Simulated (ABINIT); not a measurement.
Planning a run of ABINIT 10.8.3 on TlCl (Pm-3m). The input:

```
acell 3*1.0 Angstrom
rprim 
  3.834000000000 0.000000000000 0.000000000000
  0.000000000000 3.834000000000 0.000000000000
  0.000000000000 0.000000000000 3.834000000000
ntypat 2
znucl 81 17
natom 2
typat 1 2
xred 
  0.000000000000 0.000000000000 0.000000000000
  0.500000000000 0.500000000000 0.500000000000
pp_dirpath "pseudos"
pseudos "Tl.upf, Cl.upf"
ecut 34
ngkpt 4 4 4
nshiftk 1
shiftk 0 0 0
kptopt 1
chksymbreak 0
istwfk *1
occopt 1
irdwfk 1
optdriver 4
nband 82
gwcalctyp 10
ecutsigx 34
symsigma 1
nkptgw 10
kptgw 
  0.0000000000 0.0000000000 0.0000000000
  0.2500000000 0.0000000000 0.0000000000
  0.5000000000 0.0000000000 0.0000000000
  0.2500000000 0.2500000000 0.0000000000
  0.5000000000 0.2500000000 0.0000000000
  0.5000000000 0.5000000000 0.0000000000
  0.2500000000 0.2500000000 0.2500000000
  0.5000000000 0.2500000000 0.2500000000
  0.5000000000 0.5000000000 0.2500000000
  0.5000000000 0.5000000000 0.5000000000
bdgw 
  11 20
  11 20
  11 20
  11 20
  11 20
  11 20
  11 20
  11 20
  11 20
  11 20
ecuteps 4.8
irdscr 1
ppmodel 1
indata_prefix "in"
outdata_prefix "out"
tmpdata_prefix "tmp"
```

The database entry behind the starting cell differs from later determinations by our own check (0.1 to 0.3 % short, probably kX units), so it need not match the best structure at ambient conditions.

```sh
OMP_NUM_THREADS=1 mpirun -n 8 abinit run.abi > log
```

Q: Estimate wall time and host memory on 8 MPI ranks of Arm Neoverse V2, shared host.

It took 38 s; on shared hardware allow 19 s to 75 s. Peak host memory was 2.1 GiB.

[Paths, hosts, dates, memory and timing lines, banners, echoed tables and standing remarks are left out of the program output.]

[Logs are printed without paths, hosts, clocks, repeated set-up lines and the standing remarks that a program may print on its own settings, such as how far it seeks lower states.]

[Runs of the session that timed out or met a known fault of the program may be left out.]

[Hosts, paths, dates, database ids (printed as entryN), source tags and the programs' standing remarks are cut or masked in the printed files.]

[G0W0 gaps are taken among the corrected bands and points alone; a level outside them can change the order at an edge.]

[Where the unnamed code stands beside ABINIT at settings called matched, ABINIT's density can come from a denser mesh and the files from another edition; pairs whose starting gaps differed by over 0.03 eV were left out, so agreement reads better than it is.]
